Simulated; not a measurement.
# Angle-resolved view of the (100) face of WSi2 (18-atom slab), part 2 of 2

How far below the vacuum do the levels of the (100) face of WSi2 (18-atom slab) lie, and where along the normal do they sit? Spin–orbit coupling is left out of the bands unless a step names it.

DFT, PBE, plane-wave PAW, default files, scalar-relativistic.

So far: The starting structure; Relaxation; Layer-resolved bands, DOS and potential.

## 3. Layer-resolved bands, DOS and potential (continued)

Shapes are the site's partial DOS without matrix elements, which overweights lines from ligand s bands. Table of intensity by emission energy less the core level's binding energy, zero at the Fermi level; read off at these points; values in % of the unpolarised maximum:

```
emission energy less the core level's binding energy (eV)  Si K-beta  Si K-beta, E along x  Si K-beta, E along y  Si K-beta, E along z  Si L2,3  W L-beta5
                                                    -15.0       1.01                  1.00                  1.04                 0.977     1.77       6.76
                                                    -14.0       1.59                  1.59                  1.60                  1.59     3.82       8.27
                                                    -13.0       3.43                  3.48                  3.31                  3.51     17.0       10.3
                                                    -12.0       7.65                  7.89                  7.24                  7.82     36.5       13.2
                                                    -11.0       12.8                  14.0                  12.1                  12.3     51.7       17.0
                                                    -10.0       18.4                  19.7                  17.3                  18.3     71.1       21.9
                                                     -9.0       22.4                  21.9                  27.0                  18.4     82.9       27.7
                                                     -8.0       27.4                  23.5                  36.3                  22.5     97.2       34.3
                                                     -7.0       27.7                  24.0                  37.0                  21.9     58.6       42.0
                                                     -6.0       40.3                  37.2                  49.5                  34.1     32.1       51.6
                                                     -5.0       61.1                  61.5                  63.1                  58.8     33.9       64.0
                                                     -4.8       62.2                  61.3                  65.1                  60.1     35.7       66.9
                                                     -4.0       52.9                  55.4                  53.0                  50.2     35.5       79.0
                                                     -3.0       65.8                  68.4                  65.8                  63.2     40.0       93.5
                                                     -2.0       99.5                  92.8                  99.4                   106     35.7      100.0
                                                     -1.9       99.9                  92.6                  98.6                   108     34.4       99.9
                                                     -1.8       99.4                  91.5                  97.1                   110     33.8       99.6
                                                     -1.0       67.3                  59.1                  62.0                  80.6     19.1       92.3
                                                      0.0       27.1                  20.7                  19.0                  37.8     9.25       73.7
                                                      1.0       5.13                  4.41                  4.48                  6.24    0.660       53.0
```

Window up to 2.8 eV. Shell moments, by row:

```csv
element,shell,occupied states an atom,centre of occupied part (eV),rms width of occupied part (eV),centre up to the window's top (eV),rms width up to the window's top (eV)
Si,3s,1.254,-7.431,3.209,-6.262,4.305
Si,3p,2.615,-4.232,2.95,-3.201,3.508
W,6s,0.5937,-6.729,3.939,-5.057,4.905
W,6p*,0.3461,-3.344,2.902,-1.524,3.402
W,5d,5.333,-2.902,2.329,-1.731,2.833
```

Shapes are the site's partial DOS without matrix elements, which overweights lines from ligand s bands. Emission peaks, by row:

```csv
line,energy (eV),height (%)
Si K-beta,-7.9,27.5
Si K-beta,-4.8,62.26
Si K-beta,-1.9,100
"Si K-beta, E along x",-8.05,23.52
"Si K-beta, E along x",-4.9,61.69
"Si K-beta, E along x",-2,92.92
"Si K-beta, E along y",-7.9,36.41
"Si K-beta, E along y",-4.8,65.23
"Si K-beta, E along y",-2,99.54
"Si K-beta, E along z",-7.7,22.77
"Si K-beta, E along z",-4.75,60.21
"Si K-beta, E along z",-1.75,109.8
"Si L2,3",-8.15,100
"Si L2,3",-4.4,38.19
"Si L2,3",-3.4,39.8
"Si L2,3",-2.6,44.35
"Si L2,3",-1.6,34.5
"Si L2,3",-0.75,21.21
W L-beta5,-2,100
```

The broadened DOS, unweighted empty DOS by E, zero at the Fermi level; read off at these points:

E (eV), broadened DOS, unweighted empty DOS (states/eV/cell) and a bar:
```
    -0.93       0.00 
    -0.82       0.00 
    -0.72       0.00 
    -0.62       0.02 
    -0.53       0.08 
    -0.33       0.64 ##
    -0.23       1.40 ####
    -0.12       2.53 ########
    -0.03       3.85 ############
     0.07       4.98 ###############
     0.17       5.59 #################
     0.28       5.57 #################
     0.38       5.14 ################
     0.47       4.64 ##############
     0.57       4.38 #############
     0.78       4.94 ###############
     0.88       5.63 #################
     0.97       6.40 ####################
     1.07       7.07 ######################
     1.18       7.52 #######################
     1.27       7.66 ########################
     1.38       7.54 #######################
     1.48       7.30 ######################
     1.57       7.13 ######################
     1.68       7.20 ######################
     1.88       8.13 #########################
     1.98       8.77 ###########################
     2.08       9.31 #############################
     2.17       9.64 ##############################
     2.27       9.75 ##############################
```

Recipe: projected DOS times atomic cross section and asymmetry factor (unpolarised light, 60° from the beam), occupied states only, Fermi edge at 300 K, a Lorentzian width of 0.1 eV growing by 0.05 eV per eV of binding energy, and a resolution of 0.1 eV. Each atom is damped by exp[−depth/(λ cos θ)], θ = 0° from the normal, λ from the universal curve. Curves are cut 10 eV under the photon energy, above any shell that the free atom's threshold puts out of reach, or at the lower edge of the window: 11.2 eV at 21.2 eV, 15.1 eV at 100 eV, 15.1 eV at 600 eV, 15.1 eV at 1486.7 eV and 15.1 eV at 5414.7 eV. A star in tables and legends marks shells that hold the states left over by the projection (1.8 % of the filled ones), a stand-in for orbitals that the files don't project on. Matrix elements of the solid and inelastic losses aren't modelled, nor non-dipole terms, which matter above 3 keV.

Share of each shell in the spectrum's area (%), by photon energy:

| shell | 21.2 eV | 100 eV | 600 eV | 1486.7 eV | 5414.7 eV |
| --- | --- | --- | --- | --- | --- |
| Si 3s | 1.0 | 20.2 | 21.1 | 14.2 | 13.1 |
| Si 3p | 2.5 | 37.8 | 15.3 | 4.6 | 1.3 |
| W 6s | 0.0 | 0.6 | 1.3 | 1.5 | 3.8 |
| W 5d | 96.1 | 41.4 | 62.0 | 79.3 | 81.0 |

Regions along c: top from 13.7 to 20.0 Å, middle from 10.4 to 13.6 Å.

States with weight above 0.08 nearest the zero at X of the zone, within the window kept, -8.0 to 3.1 eV (levels that the program groups as degenerate share a row):

```
E (eV)  weight, total  weight, top  weight, middle
 -2.48           2.00         0.28            1.43
 -2.27           2.00         0.62            0.74
 -1.93           2.00         0.72            0.56
 -1.41           2.00         0.96            0.07
 -1.38           2.00         0.70            0.59
 -0.84           2.00         0.90            0.21
 -0.51           2.00         0.67            0.65
  0.20           2.00         0.94            0.12
  2.06           2.00         0.71            0.57
  2.13           2.00         0.88            0.24
```

States with weight above 0.08 nearest the zero at Y of the zone, within the window kept, -8.0 to 3.1 eV (levels that the program groups as degenerate share a row):

```csv
E (eV),"weight, total","weight, top","weight, middle"
-1.87,2.00,0.77,0.46
-1.75,2.00,0.54,0.91
-1.50,2.00,0.89,0.22
-1.07,2.00,0.86,0.28
-0.95,2.00,0.88,0.23
-0.32,2.00,0.84,0.32
0.06,2.00,0.54,0.92
0.89,2.00,0.66,0.68
1.05,2.00,0.88,0.24
1.22,2.00,0.86,0.28
```

States with weight above 0.08 nearest the zero at S of the zone, within the window kept, -8.0 to 3.1 eV (levels that the program groups as degenerate share a row):

```csv
E (eV),"weight, total","weight, top","weight, middle"
-1.93,2.00,0.42,1.15
-1.82,2.00,0.73,0.53
-1.67,2.00,0.71,0.57
-1.38,2.00,0.74,0.52
-0.49,2.00,0.59,0.80
0.26,2.00,0.95,0.09
0.32,2.00,0.98,0.04
0.51,2.00,0.93,0.13
0.89,2.00,0.51,0.96
2.02,2.00,0.76,0.48
```

The largest force component on a free atom is 0.028 eV/Å, so the atoms are at rest for these settings too. At the Fermi level the DOS is 9.46 states/eV a cell, and on the broadened curves W 5d holds 62 % of the total there.

## 4. Core holes

System of this step: Si2W. The cell holds 36 atoms: 24 Si and 12 W. Its edges and angles: a = 6.428 Å, b = 7.830 Å, c = 24.035 Å, α = 90.0°, β = 90.0°, γ = 90.0°. It derives from Si2W. How the cell was made: stoichiometric; both faces alike. Regions: L1, 6 atoms (4 Si and 2 W); L2, 6 atoms (4 Si and 2 W); L3, 6 atoms (2 W and 4 Si); mid, 6 atoms (4 Si and 2 W); rest, 12 atoms (4 W and 8 Si). Vacuum lies along c.

XPS shifts tell sites apart. Each chosen atom gets a core hole in a self-consistent pass of its own, in a cell repeated 2×1×1 to part the hole from its images.

File input.yaml:

```yaml
crystal:
  lattice:
    - [6.4276, 0.0, 0.0]
    - [0.0, 7.8299, 0.0]
    - [0.0, 0.0, 24.0345]
  atoms:
    - { symbol: Si, position: [0.5, 0.6732915062, 0.6675504618] }
    - { symbol: Si, position: [1.0, 0.6732915062, 0.6675504618] }
    - { symbol: Si_h, position: [0.5, 0.3267084938, 0.6675504618] }
    - { symbol: Si, position: [1.0, 0.3267084938, 0.6675504618] }
    - { symbol: W_h, position: [0.5, 1.0, 0.6622826728] }
    - { symbol: W, position: [1.0, 1.0, 0.6622826728] }
    - { symbol: Si, position: [0.25, 0.8308931818, 0.6024616127] }
    - { symbol: Si, position: [0.75, 0.8308931818, 0.6024616127] }
    - { symbol: Si_h, position: [0.25, 0.1691068182, 0.6024616127] }
    - { symbol: Si, position: [0.75, 0.1691068182, 0.6024616127] }
    - { symbol: W_h, position: [0.25, 0.5, 0.5998553887] }
    - { symbol: W, position: [0.75, 0.5, 0.5998553887] }
    - { symbol: Si, position: [0.5, 0.6653, 0.533429029] }
    - { symbol: Si, position: [1.0, 0.6653, 0.533429029] }
    - { symbol: Si_h, position: [0.5, 0.3347, 0.533429029] }
    - { symbol: Si, position: [1.0, 0.3347, 0.533429029] }
    - { symbol: W_h, position: [0.5, 1.0, 0.533429029] }
    - { symbol: W, position: [1.0, 1.0, 0.533429029] }
    - { symbol: Si, position: [0.25, 0.8347, 0.466570971] }
    - { symbol: Si, position: [0.75, 0.8347, 0.466570971] }
    - { symbol: Si, position: [0.25, 0.1653, 0.466570971] }
    - { symbol: Si, position: [0.75, 0.1653, 0.466570971] }
    - { symbol: W_h, position: [0.25, 0.5, 0.466570971] }
    - { symbol: W, position: [0.75, 0.5, 0.466570971] }
    - { symbol: W, position: [0.5, 1.0, 0.4001446113] }
    - { symbol: W, position: [1.0, 1.0, 0.4001446113] }
    - { symbol: Si, position: [0.5, 0.6691068182, 0.3975383873] }
    - { symbol: Si, position: [1.0, 0.6691068182, 0.3975383873] }
    - { symbol: Si, position: [0.5, 0.3308931818, 0.3975383873] }
    - { symbol: Si, position: [1.0, 0.3308931818, 0.3975383873] }
    - { symbol: Si, position: [0.25, 0.8267084938, 0.3324495382] }
    - { symbol: Si, position: [0.75, 0.8267084938, 0.3324495382] }
    - { symbol: Si, position: [0.25, 0.1732915062, 0.3324495382] }
    - { symbol: Si, position: [0.75, 0.1732915062, 0.3324495382] }
    - { symbol: W, position: [0.25, 0.5, 0.3377173272] }
    - { symbol: W, position: [0.75, 0.5, 0.3377173272] }
kpoints:
  mp_grid: { grid: [6, 6, 1] }
scf:
  occupations: { method: fermi_dirac, width: 0.05 }
  n_extra_bands: 14
hamiltonian:
  xc: pbe
  pseudopotentials: { kind: paw }
output:
  forces: true
  write_potential: true
  volumetric_format: []
  core_levels:
    shells: { W_h: "4f", Si_h: "2p" }
    counted_from: fermi_level
    add_spin: always
```

Started as:

```sh
$ dft run input.yaml --threads 4 --pin off --max-ram 14336MiB --backend cpu --events-out ev --progress --plain --runs-dir out
```

The job ended after 2.6 h (4 threads of AMD EPYC (Zen 3), shared host; peak memory 7.1 GiB).

Numbers from this step:

- free energy: -139872.7635 eV
- energy at zero smearing: -139872.6829 eV
- smearing term TS: 0.1611 eV
- symmetry operations: 1

Levels are total-energy differences with one electron taken from the core. The electron goes to the Fermi level, so the difference is a binding energy from E_F. The hole's nearest image is 6.4 Å away.

| atom | region | shell | level (eV) | shift (eV) | j lines (eV) | doubts |
| --- | --- | --- | --- | --- | --- | --- |
| Si3 | layer 1 | 2p | 98.91 | -0.43 | 99.31 / 98.70 | - |
| W5 | layer 1 | 4f | 31.72 | -0.15 | 32.94 / 30.80 | dataset error 0.07 eV |
| Si9 | layer 2 | 2p | 99.16 | -0.18 | 99.57 / 98.95 | - |
| W11 | layer 2 | 4f | 31.74 | -0.12 | 32.96 / 30.83 | dataset error 0.07 eV |
| Si15 | layer 3 | 2p | 99.34 | +0.00 | 99.74 / 99.13 | - |
| W17 | layer 3 | 4f | 31.86 | -0.00 | 33.08 / 30.95 | dataset error 0.07 eV |
| W23 | middle | 4f | 31.86 | +0.00 | 33.08 / 30.95 | dataset error 0.07 eV |

Levels of p, d and f shells are means over their two j lines, weighted by degeneracy; the splitting comes from the atom's own solve. Shifts count from the last listed atom of each element.

The Si 2p lines of the listed atoms alone (other atoms of the cell aren't counted), as Gaussians 0.8 eV wide, no depth weighting. The intensity by Si 2p level; read off at these points:

```
Si 2p level (eV)  intensity (%)
           97.40         0.0219
           97.60          0.181
           97.80           1.07
           98.00           4.57
           98.20           14.4
           98.40           33.8
           98.60           60.9
           98.80           86.4
           99.00           99.4
           99.05          100.0
           99.20           95.8
           99.40           80.4
           99.60           60.6
           99.80           40.6
          100.00           22.8
          100.20           10.2
          100.40           3.42
          100.60          0.848
          100.80          0.153
          101.00         0.0198
          101.20        0.00183
```

The W 4f lines of the listed atoms alone (other atoms of the cell aren't counted), as Gaussians 0.5 eV wide, no depth weighting. The intensity by W 4f level; read off at these points:

```
W 4f level (eV)  intensity (%)
          29.80         6.1e-4
          30.00         0.0359
          30.20          0.894
          30.40           9.56
          30.60           44.8
          30.80           93.3
          30.89          100.0
          31.00           87.4
          31.20           36.8
          31.40           6.83
          31.60          0.549
          31.80         0.0188
          32.00        0.00224
          32.20         0.0872
          32.40           1.64
          32.60           13.2
          32.80           47.1
          33.00           74.8
          33.20           53.5
          33.40           17.1
          33.60           2.41
          33.80          0.146
          34.00        0.00377
```

## 5. Results

```json
{"work function": "4.91 eV", "W 5d centre of the filled part above −10 eV, from the plotted curve, layer 1": "-2.30 eV", "W 5d centre of the filled part above −10 eV, from the plotted curve, layer 3": "-3.04 eV", "W 5d centre of the filled part above −10 eV, from the plotted curve, middle": "-3.04 eV", "Si core shifts among the listed atoms, from the last listed one": "-0.43 to +0.00 eV", "W core shifts among the listed atoms, from the last listed one": "-0.15 to +0.00 eV"}
```

The Fermi level of the (100) face of WSi2 (18-atom slab) lies 4.91 eV below the vacuum. Only the strongest levels a point were stored, too few to count surface states. Core shifts: Si -0.43 to +0.00 eV; W -0.15 to +0.00 eV. Among the sites run, the most bound Si 2p level is that of Si15 (layer 3), bonded to 5 W and 5 Si; the least bound, 0.43 eV shallower, that of Si3 (layer 1), bonded to 3 W and 3 Si. That is the order that electronegative neighbours give as a rule, though screening of the hole enters too. At 21.2 eV the valence spectrum has its highest listed peaks within 10.8 eV at 0.5 eV (W 5d) and 2.1 eV (W 5d). At 1486.7 eV the valence spectrum has its highest listed peaks within 13 eV at 0.5 eV (W 5d) and 2.1 eV (W 5d). The shell named is the one with most of the intensity, cross sections included, not always the one with most states there. Spin–orbit coupling is left out, which matters for the heavy atoms here. The slab's own atoms span 8.1 Å, so bulk bands appear as a few quantum-well levels, and states of the two faces can mix.

[Logs are printed without paths, hosts, clocks, repeated set-up lines and the standing remarks that a program may print on its own settings, such as how far it seeks lower states.]

[Hosts, paths, dates, database ids (printed as entryN), source tags and the programs' standing remarks are cut or masked in the printed files.]

[Maps of the electrostatic potential energy from the program leave out the sawtooth potential of an applied field or a dipole correction, so their vacuum need not be flat; work functions include it.]
